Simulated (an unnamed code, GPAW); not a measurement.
# InGaSeS (model structure): second-harmonic generation and kin

How strongly does InGaSeS (model structure) double the frequency of light? The cell was made here by substitution or stacking, whether or not such a phase is known. The cell is first relaxed with the unnamed code.

Calculated with GPAW 26.7.0; DFT, PBE, plane-wave PAW (GPAW data sets), scalar-relativistic, independent-particle second-harmonic generation.

### Step 1. Set-up

The cell holds 4 atoms: 1 In, 1 Se, 1 Ga and 1 S. Its edges and angles: a = 3.870 Å, b = 3.870 Å, c = 33.588 Å, α = 90.0°, β = 90.0°, γ = 120.0°. The Ga of the upper face replaced by In in a single layer of Ga2SeS. Vacuum lies along c. The height across the vacuum is the one that the program set for its solve, not the one typed.

Coordinates:

```cif
data_structure
_symmetry_space_group_name_H-M 'P 1'
_symmetry_Int_Tables_number 1
_cell_length_a 3.8702
_cell_length_b 3.8702
_cell_length_c 33.5881
_cell_angle_alpha 90.000
_cell_angle_beta 90.000
_cell_angle_gamma 120.000
_cell_volume 435.70
loop_
_atom_site_label
_atom_site_type_symbol
_atom_site_fract_x
_atom_site_fract_y
_atom_site_fract_z
_atom_site_occupancy
In1 In 0.66667 0.33333 0.34929 1
Se2 Se 0.00000 0.00000 0.23549 1
Ga3 Ga 0.66667 0.33333 0.27284 1
S4 S 0.00000 0.00000 0.38119 1
```

### Step 2. Relaxation

Spectra hang on bond lengths, so the cell is first brought to its minimum.

This step: DFT, PBE, plane-wave PAW, default files, scalar-relativistic, relaxation (unnamed code).

Input file input.yaml:

```yaml
crystal:
  lattice:
    - [3.8702426644, 0.0, 0.0]
    - [-1.9351213322, 3.3517284662, 0.0]
    - [0.0, 0.0, 20.71316188]
  atoms:
    - { symbol: In, position: [0.6666666667, 0.3333333333, 0.56640308] }
    - { symbol: Se, position: [0.0, 0.0, 0.38186133] }
    - { symbol: Ga, position: [0.6666666667, 0.3333333333, 0.44242972] }
    - { symbol: S, position: [0.0, 0.0, 0.61813867] }
  periodic: [true, true, false]
kpoints:
  mp_grid: { grid: [7, 7, 1] }
scf:
  occupations: { method: fermi_dirac, width: 0.05 }
hamiltonian:
  xc: pbe
output:
  forces: true
  stress: true
relax:
  f_tol: 0.02
  max_steps: 50
  cell: {}
```

Launch:

```
$ dft run input.yaml --threads 1 --pin off --max-ram 4096MiB --backend cpu --events-out ev --progress --plain --runs-dir out
```

Numbers of over 12 decimals in the logs are rounded to 6 here.

The log of the run:

```text
[...]
cell:  # Å, volume = 435.2124 Å³
    - [3.868054, 0, 0]
    - [-1.934027, 3.349833, 0]
    - [0, 0, 33.588102]
  atoms:
    - { symbol: In, position: [0.666667, 0.333333, 0.348850] }
    - { symbol: Se, position: [2.3129646344203312e-17, 4.625929271425604e-18, 0.235428] }
    - { symbol: Ga, position: [0.666667, 0.333333, 0.269869] }
    - { symbol: S, position: [2.3129646344203312e-17, 4.6259292714255995e-18, 0.384663] }
[key lines of the parts left out:]
SCF converged after 8 iterations
Free energy (F): -15754.216042 eV
Fermi energy:    -5.217355 eV
P = ½ c Tr σ = -0.0472 N/m
```

Elapsed: 47 s, on 1 thread of Arm Neoverse V2, shared host; peak memory 0.57 GiB.

With the open boundary the program solves in a cell lengthened to 33.6 Å along the normal; volumes below are of that cell.

Step by step:

```csv
step,energy less that of the first step (eV),largest force component (eV/Å),volume (Å³)
1,0.0000,1.2288,435.70
2,-0.0883,0.6547,437.58
3,-0.1161,0.0361,435.72
4,-0.1163,0.0067,435.21
5*,-0.1163,0.0066,435.21
```

Relaxation steps marked * repeat the geometry before them on a plane-wave basis chosen anew for their cell, so energy and pressure can jump there.

Forces are held to the 6 operations that the run works with; a distortion that breaks them can't arise in this run.

```csv
cell as run,before,after,change
a (Å),3.870,3.868,-0.1 %
b (Å),3.870,3.868,-0.1 %
```

The atoms that moved most (Å, along periodic axes as changes of fractional coordinates times the final cell, across vacuum about the mean position):

```csv
atom,dx,dy,dz,length
S4,0.000,0.000,0.117,0.117
Ga3,0.000,0.000,-0.100,0.100
In1,0.000,0.000,-0.015,0.015
```

Final coordinates:

```xyz
4
Lattice="3.8681 0.0000 0.0000 -1.9340 3.3498 0.0000 0.0000 0.0000 33.5881" Properties=species:S:1:pos:R:3
In    1.9340    1.1166   11.7172
Se    0.0000    0.0000    7.9076
Ga    1.9340    1.1166    9.0644
S     0.0000    0.0000   12.9201
```

The relaxation ends with a largest force component of 0.0066 eV/Å.

### Step 3. Ground state

First the ground state: is it a metal or has it a gap?

This step: DFT, PBE, plane-wave PAW (GPAW data sets), scalar-relativistic, ground state (GPAW 26.7.0).

The cell differs from the one that the last finished run ended in (c 33.588 → 20.713 Å).

Input file gs.py:

```python
from ase import Atoms
from ase.dft.bandgap import bandgap
from gpaw import GPAW, PW, FermiDirac

atoms = Atoms(['In', 'Se', 'Ga', 'S'],
              cell=[[3.868054306688, -0.000000000029, 0.000000000000],
                    [-1.934027153319, 3.349833292824, 0.000000000000],
                    [0.000000000000, 0.000000000000, 20.713161880000]],
              scaled_positions=[[0.666666666667, 0.333333333333, 0.562924676900],
                                [0.000000000000, 0.000000000000, 0.379001225500],
                                [0.666666666667, 0.333333333333, 0.434850391500],
                                [0.000000000000, 0.000000000000, 0.620998774500]],
              pbc=[True, True, False])
atoms.calc = GPAW(mode=PW(500), xc='PBE', kpts={'size': (7, 7, 1), 'gamma': True},
                  occupations=FermiDirac(0.05), maxiter=150, txt='gs.txt')
print('energy (eV)', atoms.get_potential_energy())
print('Fermi level (eV)', atoms.calc.get_fermi_level())
print('valence electrons', atoms.calc.get_number_of_electrons())
print('gap (eV)', bandgap(atoms.calc, output=None)[0])
print('direct gap (eV)', bandgap(atoms.calc, direct=True, output=None)[0])
atoms.calc.write('gs.gpw')
```

Launch:

```
$ OMP_NUM_THREADS=1 python gs.py
```

The log of the run:

```text
__  _  _
 | _ |_)|_||  |
 |__||  | ||/\| - 26.7.0

Versions:
  Python: 3.12.14
  ASE:    3.29.0
  Numpy:  2.5.5
  Scipy:  1.18.1
  Libxc:  7.0.0

Input parameters:
  mode=PW(ecut=500.0),
  kpts=MonkhorstPack(size=(7, 7, 1), gamma=True),
  maxiter=150,
  occupations=Occupations(name='fermi-dirac', width=0.05, fixmagmom=False),
  xc=XC(name='PBE')

Diagonalizing LCAO Hamiltonian
Converting LCAO to pw mode

       S
[...]
|         19 |         3.529 |     0.000 |
|         20 |         4.155 |     0.000 |

Gap: 1.642 eV
Transition (v -> c):
  (s=0, k=1, n=13, [0.14, 0.00, 0.00]) -> (s=0, k=0, n=14, [0.00, 0.00, 0.00])
Direct/indirect transitions are different
Direct gap: 1.730 eV
Transition at: (s=0, k=0, n=13, [0.00, 0.00, 0.00])
vacuum-level: 3.791  # V

--- standard output ---
energy (eV) -15.501110
Fermi level (eV) -1.425012
valence electrons 28.0
gap (eV) 1.641639
direct gap (eV) 1.730467
[key lines of the parts left out:]
Converged in 11 steps
Free energy:     -15.501110
dipole moment: (-9.868365, -25.082042, -0.049184)  # |e|*Ang
```

This step gave:

```
energy                 : -15.50 eV
Fermi energy           : -1.425 eV
gap on the k-mesh      : 1.642 eV
direct gap on the mesh : 1.730 eV
electrons              : 28
```

There is a gap, 1.64 eV on this mesh (points off the mesh can give less).

### Step 4. Momentum matrix elements

Second-order sums need momentum matrix elements between all pairs of bands on a mesh that isn't folded by the point group.

This step: DFT, PBE, plane-wave PAW (GPAW data sets), scalar-relativistic, bands at fixed density, momentum matrix elements (GPAW 26.7.0).

Input file nlo.py:

```python
from ase.dft.bandgap import bandgap
from gpaw import GPAW, FermiDirac
from gpaw.nlopt.matrixel import make_nlodata

calc = GPAW('gs.gpw').fixed_density(kpts={'size': (18, 18, 1), 'gamma': True}, nbands=36, convergence={'bands': 30},
                                    occupations=FermiDirac(0.001), symmetry={'point_group': False, 'time_reversal': True}, txt='nlo.txt')
print('gap (eV)', bandgap(calc, output=None)[0])
print('direct gap (eV)', bandgap(calc, direct=True, output=None)[0])
print('top band over the Fermi level (eV)', min(calc.get_eigenvalues(kpt=k)[29] for k in range(len(calc.get_ibz_k_points()))) - calc.get_fermi_level())
calc.write('nlo.gpw', mode='all')
make_nlodata('nlo.gpw', ni=0, nf=30).write('mml.npz')
```

Launch:

```
$ OMP_NUM_THREADS=1 python nlo.py
```

The log of the run:

```text
Diagonalizing LCAO Hamiltonian
Converting LCAO to pw mode
convergence criteria:
- Maximum integral of absolute [eigenst]ate change: 4e-08 eV^2 / valence electron
maximum number of iterations: 150

SCF iterations
|iter     |      energy | eigst |  dens |
|iter:   1||             | +2.38 |       |
|iter:   2||             | +1.17 |       |
|iter:   3||             | +0.47 |       |
[...]
|iter:  12||             | -6.46 |       |
|iter:  13||             | -7.07 |       |
|iter:  14||             | -7.55c|       |
SCF steps: 14
  __  _  _
 | _ |_)|_||  |
[...]
Versions:
  Python: 3.12.14
  ASE:    3.29.0
  Numpy:  2.5.5
  Scipy:  1.18.1
  Libxc:  7.0.0

Input parameters:
  mode=PW(ecut=500.0),
  convergence={'bands': 30},
  gpts=array([ 20,  20, 108]),
  kpts=MonkhorstPack(size=(18, 18, 1), gamma=True),
  maxiter=150,
  nbands=36,
  occupations=Occupations(name='fermi-dirac', width=0.001, fixmagmom=False),
  parallel={},
  symmetry=Symmetry(point_group=False),
  xc=XC(name='PBE')

--- standard output ---
gap (eV) 1.639112
direct gap (eV) 1.730467
top band over the Fermi level (eV) 9.384616
Calculating momentum matrix elements for spin channel 0.
```

### Step 5. Second-harmonic generation

The second-order response, which needs sums over three bands.

This step: DFT, PBE, plane-wave PAW (GPAW data sets), scalar-relativistic, independent-particle second-harmonic generation (GPAW 26.7.0).

Input file shg.py:

```python
import numpy as np
from gpaw.mpi import world
from gpaw.nlopt.basic import NLOData
from gpaw.nlopt.shg import get_shg

nlodata = NLOData.load('mml.npz', comm=world)
w = np.linspace(0.05, 6, 121)
for pol in ['xxy', 'xxz', 'zxx', 'zzz']:
    x = get_shg(nlodata, freqs=w, eta=0.1, pol=pol, eshift=0, gauge='lg', out_name=f'shg_{pol}.npy')
    np.savetxt(f'shg_{pol}.txt', np.c_[w, x[1].real * 1e12, x[1].imag * 1e12], fmt='%.5g', header='eV, Re and Im chi(2) in pm/V')
```

Launch:

```
$ OMP_NUM_THREADS=1 python shg.py
```

The log of the run:

```text

--- standard output ---
Calculating SHG spectrum (in 1 cores).
Calculation in the lg gauge for element xxy.

Calculating SHG spectrum (in 1 cores).
Calculation in the lg gauge for element xxz.

Calculating SHG spectrum (in 1 cores).
Calculation in the lg gauge for element zxx.

Calculating SHG spectrum (in 1 cores).
Calculation in the lg gauge for element zzz.
```

Numbers from this step:

- largest chi(2) component at low energy: 79.04 nm pm/V
- largest chi(2) at a resonance: 553.4 nm pm/V

The |χ(2)(−2ω;ω,ω)| by pump photon energy; values in nm pm/V:

| pump photon energy (eV) | xxy | xxz | zxx | zzz |
| --- | --- | --- | --- | --- |
| 0.5 | 90.4 | 12.8 | 30.9 | 28.4 |
| 1.0 | 156 | 40.6 | 93.8 | 79.7 |
| 1.5 | 248 | 57.1 | 126 | 185 |
| 2.0 | 315 | 172 | 80.2 | 74.8 |
| 2.5 | 496 | 129 | 22.7 | 454 |
| 3.0 | 157 | 78.8 | 40.4 | 92.4 |
| 3.5 | 191 | 41.8 | 73.3 | 107 |
| 4.0 | 83.0 | 18.2 | 79.8 | 80.3 |
| 4.5 | 130 | 6.04 | 72.1 | 97.1 |
| 5.0 | 47.1 | 29.0 | 14.8 | 88.2 |
| 5.5 | 50.6 | 10.5 | 25.5 | 14.8 |
| 6.0 | 8.24 | 5.66 | 14.0 | 5.34 |

### Step 6. Shift current

The shift current is the intrinsic part of the bulk photovoltaic effect.

This step: DFT, PBE, plane-wave PAW (GPAW data sets), scalar-relativistic, independent-particle shift current (GPAW 26.7.0).

Input file shift.py:

```python
import numpy as np
from gpaw.mpi import world
from gpaw.nlopt.basic import NLOData
from gpaw.nlopt.shift import get_shift

nlodata = NLOData.load('mml.npz', comm=world)
w = np.linspace(0.0, 8, 121)
for pol in ['xxy', 'xxz', 'zxx', 'zzz']:
    x = get_shift(nlodata, freqs=w, eta=0.05, pol=pol, eshift=0, Etol=0.01, out_name=f'shift_{pol}.npy')
    np.savetxt(f'shift_{pol}.txt', np.c_[w, x[1].real * 1e6], fmt='%.5g', header='eV, sigma in uA/V^2')
```

Launch:

```
$ OMP_NUM_THREADS=1 python shift.py
```

The log of the run:

```text

--- standard output ---
Calculating shift current (in 1 cores).
Calculation for element xxy.

Calculating shift current (in 1 cores).
Calculation for element xxz.

Calculating shift current (in 1 cores).
Calculation for element zxx.

Calculating shift current (in 1 cores).
Calculation for element zzz.
```

Numbers from this step:

| Quantity | Value |
| --- | --- |
| largest shift conductivity in size | 87.99 nm uA/V² |

Table of shift-current conductivity by photon energy; values in nm uA/V²:

```csv
photon energy (eV),xxy,xxz,zxx,zzz
0.0,0,0,0,0
0.5,0.0286,0.0252,-0.00587,-0.0192
1.0,0.0668,0.0543,-0.0115,-0.0537
1.5,0.140,0.0267,-0.0121,-0.218
2.0,0.425,0.314,0.0855,-1.83
2.5,9.91,3.95,4.87,-5.78
3.0,13.2,13.5,-0.647,-6.67
3.5,23.9,13.3,-1.96,10.4
4.0,-16.2,5.66,-22.1,2.24
4.5,11.7,8.40,-8.62,-2.21
5.0,35.3,19.8,-6.51,-1.48
5.5,31.9,34.2,-3.45,-7.87
6.0,79.3,27.0,-5.27,-6.26
6.5,35.0,-28.0,-5.53,-9.02
7.0,4.57,2.46,-1.19,-6.87
7.5,2.09,-2.75,-1.66,-2.91
8.0,2.87,-10.8,-3.32,-4.45
```

### Step 7. Velocity gauge

The velocity gauge, for one component; compare its broadening with the earlier run's before reading heights.

This step: DFT, PBE, plane-wave PAW (GPAW data sets), scalar-relativistic, independent-particle second-harmonic generation (GPAW 26.7.0).

Input file shg.py:

```python
import numpy as np
from gpaw.mpi import world
from gpaw.nlopt.basic import NLOData
from gpaw.nlopt.shg import get_shg

nlodata = NLOData.load('mml.npz', comm=world)
w = np.linspace(0.05, 6, 121)
for pol in ['xxy']:
    x = get_shg(nlodata, freqs=w, eta=0.05, pol=pol, eshift=0, gauge='vg', out_name=f'shg_{pol}.npy')
    np.savetxt(f'shg_{pol}.txt', np.c_[w, x[1].real * 1e12, x[1].imag * 1e12], fmt='%.5g', header='eV, Re and Im chi(2) in pm/V')
```

Launch:

```
$ OMP_NUM_THREADS=1 python shg.py
```

The log of the run:

```text

--- standard output ---
Calculating SHG spectrum (in 1 cores).
Calculation in the vg gauge for element xxy.
```

Numbers from this step:

| Item | Value |
| --- | --- |
| largest chi(2) component at low energy | 79.35 nm pm/V |
| largest chi(2) at a resonance | 658.1 nm pm/V |

The |χ(2)(−2ω;ω,ω)|, xxy by pump photon energy:

| pump photon energy (eV) | \|χ(2)(−2ω;ω,ω)\|, xxy (nm pm/V) |
| --- | --- |
| 0.2 | 80.9 |
| 0.4 | 86.4 |
| 0.6 | 97.1 |
| 0.8 | 117 |
| 1.0 | 163 |
| 1.2 | 235 |
| 1.4 | 256 |
| 1.6 | 216 |
| 1.8 | 308 |
| 2.0 | 363 |
| 2.2 | 376 |
| 2.4 | 606 |
| 2.6 | 517 |
| 2.8 | 241 |
| 3.0 | 197 |
| 3.2 | 345 |
| 3.4 | 403 |
| 3.6 | 113 |
| 3.8 | 149 |
| 4.0 | 67.5 |
| 4.2 | 248 |
| 4.4 | 267 |
| 4.6 | 196 |
| 4.8 | 215 |
| 5.0 | 80.0 |
| 5.2 | 89.6 |
| 5.4 | 100 |
| 5.6 | 14.6 |
| 5.8 | 16.1 |
| 6.0 | 15.6 |

The low-energy χ(2) xxy goes from 79.0 to 79.4 nm pm/V.

### Step 8. Summary of results

* largest chi(2) component at low energy (second-harmonic generation, xxy): 79.0 nm pm/V
* largest shift conductivity in size (shift current): 88.0 nm uA/V²
* largest chi(2) component at low energy (velocity gauge, xxy): 79.4 nm pm/V

What this shows: χ(2) at low energy, read on the largest component that both runs hold, changes by under 1 % in “velocity gauge”. The largest component at low energy is 79.0 nm pm/V; the highest resonance of the components run reaches 553 nm pm/V on the program's fine grid, a height that hangs on mesh and broadening. The velocity gauge needs far more bands than the length gauge, so a difference between the two shows the truncation of the band sum. Heights and fine structure depend on the k-mesh and the broadening typed. These are independent-particle sums without local fields or excitons, and a gap that is too small makes χ(2) too large. The scripts print values over the cell's volume; the tables give them times the cell height, 2.07 nm. Far below the gap xxz and zxx should agree (Kleinman symmetry); they don't here, so these values are doubtful.

[Machine, clock and banner lines and Python warnings are left out of the logs.]

[Logs are printed without paths, hosts, clocks, repeated set-up lines and the standing remarks that a program may print on its own settings, such as how far it seeks lower states.]

[Hosts, paths, dates, database ids (printed as entryN), source tags and the programs' standing remarks are cut or masked in the printed files.]
